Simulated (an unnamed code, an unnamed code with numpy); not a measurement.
# BAs under biaxial strain, [001] free, part 3 of 3

How do the gap, the valleys and the masses of BAs change in a film strained to its substrate, grown along [001]? The cell was relaxed beforehand at this level; its volume lies 0.3 % over that of the starting entry.

unnamed code; DFT r2SCAN, spin-orbit coupling, plane waves, PAW; PAW set soft_1.

So far, gap (eV): step 4 (band edges, strain +0 %) 1.31; step 10 (strain -0.01) 1.17; step 12 (strain 0.01) 1.12; step 14 (strain -0.015) 1.10; step 16 (strain 0.015) 1.03.

## Step 18: Band edges, strain -2 %

File input.yaml:

```yaml
crystal:
  lattice:
    - [0.0, 2.3433895978, 2.4133152681]
    - [2.3433895978, 0.0, 2.4133152681]
    - [2.3433895978, 2.3433895978, 0.0]
  atoms:
    - { symbol: B, position: [0.0, 0.0, 0.0] }
    - { symbol: As, position: [0.75, 0.75, 0.75] }
kpoints:
  mp_grid: { grid: [8, 8, 8] }
hamiltonian:
  xc: r2scan
  pseudopotentials: { kind: paw_fr, paw: { folder: soft_1 } }
scf:
  occupations: { method: gaussian, width: 0.01 }
  n_extra_bands: 16
output:
  eigenvalues: true
  eigenstates:
    kpoints:
      - [0.0, 0.3981654, 0.3981654]
      - [0.0, 0.401149097, 0.401149097]
      - [0.002983696, 0.3981654, 0.401149097]
      - [0.003072728, 0.401238129, 0.3981654]
      - [0.002109792, 0.400275192, 0.402384984]
      - [-0.002109792, 0.400275192, 0.3981654]
      - [0.002172747, 0.402447939, 0.400275192]
      - [-0.002172747, 0.398102445, 0.400275192]
      [... 204 more points cut here ...]
magnetization:
  noncollinear: true
  spin_orbit: true
checkpoint:
  read: start.run
  write: ck
  compress: false
  write_wavefunctions: false
  write_every: 100000
```

Launch:

```
> dft run input.yaml --threads 4 --pin off --max-ram 9216MiB --backend cpu --events-out ev --progress --plain --runs-dir out
```

Numbers of over 12 decimals in the logs are rounded to 6 here.

The log of the run:

```text
[...]
Crystal: 2 atoms, lattice volume = 26.505 Å³
Basis set: ecut = 500 eV, 661 PW (Γ), exchange–correlation on 100×100×100 points (64 copies of the dense FFT grid, shifted against one another)
Bands: 34, of which v1, the nominal top of the filled ones, is band 18 counted from 1 (17 counted from 0)
Symmetry: 8 space group operations + 8 with time reversal
[...]
k-point 0: bands = [... 14 lower, 11.1225, 11.1225, 11.2273, 11.2273, 14.3644, 14.3644, 14.5347, 14.5347, ... 12 higher]
  k-point 1: bands = [... 14 lower, 10.4325, 10.4512, 10.7084, 10.7093, 14.7292, 14.7823, 15.0867, 15.1138, ... 12 higher]
  k-point 2: bands = [... 14 lower, 9.6256, 9.6306, 9.9605, 9.9616, 14.5032, 14.5182, 15.9831, 15.9953, ... 12 higher]
  k-point 58: bands = [... 14 lower, 6.7531, 6.7531, 6.8866, 6.8866, 12.8732, 12.8732, 13.0016, 13.0016, ... 12 higher]
[key lines of the parts left out:]
SCF converged after 2 iterations
Magnetization: |M| = 0.0000 μB,  M = (+0.0000, +0.0000, +0.0000) μB
Free energy (F): -5018.320292 eV
Fermi energy:    11.751586 eV
```

Elapsed: 30 s, on 4 threads of Intel Xeon at 2.50GHz (Skylake/Cascade Lake), shared host; peak memory 0.59 GiB; 1.9 min of CPU time.

Principal masses from central differences at 0.008 and 0.03 1/Å; none where several bands meet, where no mass tensor could be fitted or where the gap at the point is too small for a parabola; further search points (duplicates, points on the flank of a listed extremum, points without a mass tensor) are left out. Band extrema:

```
      band  point      k1      k2      k3  valleys in the zone  degeneracy  E - E_VBM (eV)  direct gap there (eV)  m1 (m_e)  m2 (m_e)  m3 (m_e)  DOS mass of one valley (m_e)  conductivity mass (m_e)  non-parabolicity (1/eV)
conduction    Γ-X       0  0.3982  0.3982                    4           2           1.035                  5.392     0.206      0.21      1.05                         0.357                    0.284                        -
conduction    Γ-X  0.3989  0.3989       0                    2           2           1.446                  5.545     0.206     0.206      1.11                         0.361                    0.283                        -
   valence      Γ       0       0       0                    1           2               0                  3.137     0.204     0.215     0.215                         0.211                    0.211                        -
```

The gap is 1.035 eV, -271 meV against the first member of the series.

## Step 19: Cell, strain +2 %

The cell differs from the one that the last finished run ended in (a 3.364 → 3.400 Å, b 3.364 → 3.400 Å, c 3.314 → 3.449 Å, α 60.5 → 59.5°, β 60.5 → 59.5°, γ 59.0 → 61.0°).

input.yaml, the sections that differ from step 18:

```yaml
crystal:
  lattice:
    - [0.0, 2.4390381528, 2.3691124825]
    - [2.4390381528, 0.0, 2.3691124825]
    - [2.4390381528, 2.4390381528, 0.0]
  atoms:
    - { symbol: B, position: [0.0, 0.0, 0.0] }
    - { symbol: As, position: [0.75, 0.75, 0.75] }
scf:
  occupations: { method: gaussian, width: 0.02 }
output:
  forces: true
  stress: true
  eigenvalues: true
# kpoints, hamiltonian, magnetization: as in step 18
# checkpoint: removed
```

The log of the run:

```text
[...]
Crystal: 2 atoms, lattice volume = 28.187 Å³
Basis set: ecut = 500 eV, 725 PW (Γ), exchange–correlation on 100×100×108 points (64 copies of the dense FFT grid, shifted against one another)
Bands: 26, of which v1, the nominal top of the filled ones, is band 18 counted from 1 (17 counted from 0)
Symmetry: 8 space group operations + 8 with time reversal
[...]
k-point 1: bands = [... 14 lower, 9.5135, 9.5178, 9.7690, 9.7754, 13.5511, 13.5862, 14.0288, 14.0628, ... 4 higher]
  k-point 2: bands = [... 14 lower, 8.7549, 8.7553, 9.0600, 9.0607, 13.2213, 13.2313, 14.8797, 14.8834, ... 4 higher]
  k-point 58: bands = [... 14 lower, 5.6784, 5.6784, 5.8072, 5.8072, 11.5165, 11.5165, 11.5708, 11.5708, ... 4 higher]
[key lines of the parts left out:]
SCF converged after 8 iterations
Magnetization: |M| = 0.0000 μB,  M = (+0.0000, +0.0000, +0.0000) μB
Free energy (F): -5018.322282 eV
Fermi energy:    10.775239 eV
P = ⅓ Tr σ = -4.0245 GPa (-40.245 kbar)
```

Elapsed: 11 s, on 4 threads; peak memory 0.59 GiB; 38 s of CPU time.

With a free strain of -0.92 %, built into this cell, the stress on the free axis is gone.

## Step 20: Band edges, strain +2 %

input.yaml, the sections that differ from step 19:

```yaml
scf:
  occupations: { method: gaussian, width: 0.01 }
  n_extra_bands: 16
output:
  eigenvalues: true
  eigenstates:
    kpoints:
      - [0.0, 0.396108279, 0.396108279]
      - [0.0, 0.399213759, 0.399213759]
      - [0.00310548, 0.396108279, 0.399213759]
      - [0.003016448, 0.399124726, 0.396108279]
      - [0.002195906, 0.398304185, 0.40050009]
      - [-0.002195906, 0.398304185, 0.396108279]
      - [0.002132951, 0.400437135, 0.398304185]
      - [-0.002132951, 0.396171234, 0.398304185]
      [... 151 more points cut here ...]
checkpoint:
  read: start.run
  write: ck
  compress: false
  write_wavefunctions: false
  write_every: 100000
# crystal, kpoints, hamiltonian, magnetization: as in step 19
```

The log of the run:

```text
[...]
Crystal: 2 atoms, lattice volume = 28.187 Å³
Basis set: ecut = 500 eV, 725 PW (Γ), exchange–correlation on 100×100×108 points (64 copies of the dense FFT grid, shifted against one another)
Bands: 34, of which v1, the nominal top of the filled ones, is band 18 counted from 1 (17 counted from 0)
Symmetry: 8 space group operations + 8 with time reversal
[...]
k-point 0: bands = [... 14 lower, 10.0653, 10.0653, 10.3041, 10.3041, 13.3198, 13.3198, 13.5507, 13.5507, ... 12 higher]
  k-point 1: bands = [... 14 lower, 9.5135, 9.5178, 9.7690, 9.7754, 13.5511, 13.5862, 14.0288, 14.0628, ... 12 higher]
  k-point 2: bands = [... 14 lower, 8.7548, 8.7553, 9.0600, 9.0607, 13.2213, 13.2313, 14.8797, 14.8834, ... 12 higher]
  k-point 58: bands = [... 14 lower, 5.6784, 5.6784, 5.8072, 5.8072, 11.5165, 11.5165, 11.5708, 11.5708, ... 12 higher]
[key lines of the parts left out:]
SCF converged after 2 iterations
Magnetization: |M| = 0.0000 μB,  M = (+0.0000, +0.0000, +0.0000) μB
Free energy (F): -5018.322282 eV
Fermi energy:    10.775349 eV
```

The job ended after 25 s (4 threads; peak memory 0.59 GiB; 93 s of CPU time).

Principal masses from central differences at 0.008 and 0.03 1/Å; none where several bands meet, where no mass tensor could be fitted or where the gap at the point is too small for a parabola. Band extrema:

```
      band  point      k1      k2      k3  valleys in the zone  degeneracy  E - E_VBM (eV)  direct gap there (eV)  m1 (m_e)  m2 (m_e)  m3 (m_e)  DOS mass of one valley (m_e)  conductivity mass (m_e)  non-parabolicity (1/eV)
conduction    Γ-X       0  0.3961  0.3961                    4           2           1.326                  5.276     0.208     0.212      1.08                         0.362                    0.287                        -
conduction    Γ-X  0.3952  0.3952       0                    2           2          0.9326                  5.167     0.212     0.212      1.03                         0.359                    0.288                        -
   valence      Γ       0       0       0                    1           2               0                  3.016     0.203     0.206     0.206                         0.205                    0.205                        -
```

The gap is 0.933 eV, -374 meV against the first member of the series.

## Step 21: The series

This step: DFT r2SCAN, spin-orbit coupling, plane waves, PAW; PAW set soft_1 (unnamed code with numpy post-processing).

In-plane strain imposed, axis 001 free. Series, by row:

```
imposed strain  strain of the first free axis  strain of the second free axis  pressure (GPa)  volume (Å³/atom)  gap (eV)  VBM              CBM  electron conductivity mass (m_e)  hole conductivity mass (m_e)  next valence level below the top (eV)  next conduction valley above the bottom (eV)
         -0.02                        0.00924                               -            4.69             13.25     1.035    Γ  Γ-X (0,0.4,0.4)                             0.284                         0.211                                 0.1047                                         0.411
        -0.015                        0.00693                               -            3.45             13.36     1.104    Γ  Γ-X (0,0.4,0.4)                             0.284                         0.213                                 0.0934                                        0.3067
         -0.01                        0.00462                               -            2.26             13.46     1.172    Γ  Γ-X (0,0.4,0.4)                             0.284                         0.214                                 0.0745                                        0.2034
        -0.005                        0.00231                               -            1.11             13.57      1.24    Γ  Γ-X (0,0.4,0.4)                             0.285                         0.216                                  0.044                                        0.1012
             0                              0                               -               0             13.67     1.306    Γ  Γ-X (0,0.4,0.4)                             0.285                          0.29                                      -                                             -
         0.005                       -0.00231                               -           -1.06             13.78     1.218    Γ  Γ-X (0.4,0.4,0)                             0.286                         0.214                                 0.0543                                           0.1
          0.01                       -0.00462                               -           -2.09             13.88     1.124    Γ  Γ-X (0.4,0.4,0)                             0.286                         0.211                                 0.1141                                         0.199
         0.015                       -0.00693                               -           -3.08             13.99     1.028    Γ  Γ-X (0.4,0.4,0)                             0.287                         0.207                                 0.1762                                         0.297
          0.02                       -0.00924                               -           -4.02             14.09    0.9326    Γ  Γ-X (0.4,0.4,0)                             0.288                         0.205                                 0.2387                                        0.3938
```

## Step 22: Summary of results

```json
{
 "strain -2 %": "gap 1.035 eV, electron conductivity mass 0.284 mₑ",
 "strain -1.5 %": "gap 1.104 eV, electron conductivity mass 0.284 mₑ",
 "strain -1 %": "gap 1.172 eV, electron conductivity mass 0.284 mₑ",
 "strain -0.5 %": "gap 1.240 eV, electron conductivity mass 0.285 mₑ",
 "strain +0 %": "gap 1.306 eV, electron conductivity mass 0.285 mₑ",
 "strain +0.5 %": "gap 1.218 eV, electron conductivity mass 0.286 mₑ",
 "strain +1 %": "gap 1.124 eV, electron conductivity mass 0.286 mₑ",
 "strain +1.5 %": "gap 1.028 eV, electron conductivity mass 0.287 mₑ",
 "strain +2 %": "gap 0.933 eV, electron conductivity mass 0.288 mₑ"
}
```

What this shows: Under compression the gap changes by -136 meV for each per cent of compression (line through 5 points, worst residual 1 meV). Under tension the gap changes by -187 meV for each per cent of tension (line through 5 points, worst residual 3 meV). At small strain the free axis responds with -0.46 times the imposed strain, which is −2C12/C11 in a cubic crystal. The strain splits the valence top: the next level lies 74 meV below it at -1 % and 114 meV below it at +1 %. The structure type is kept, and no dislocations or phase changes relieve the strain. Valleys keep the names that they have in the unstrained crystal. The electron mass in the table averages three directions; which valleys are lowest decides the masses in and across the plane. Masses in the series are curvatures where the edge is a single band and thermal averages where it is degenerate or crowded, so they are not all alike in kind. Semilocal functionals usually give gaps that are too small, and light masses that are too light along with them. The PAW files were made for PBE, whichever functional acts on the valence electrons.

[Launcher and loader lines and one remark on files are left out of these logs.]

[Logs are printed without paths, hosts, clocks, repeated set-up lines and the standing remarks that a program may print on its own settings, such as how far it seeks lower states.]

[Hosts, paths, dates, database ids (printed as entryN), source tags and the programs' standing remarks are cut or masked in the printed files.]
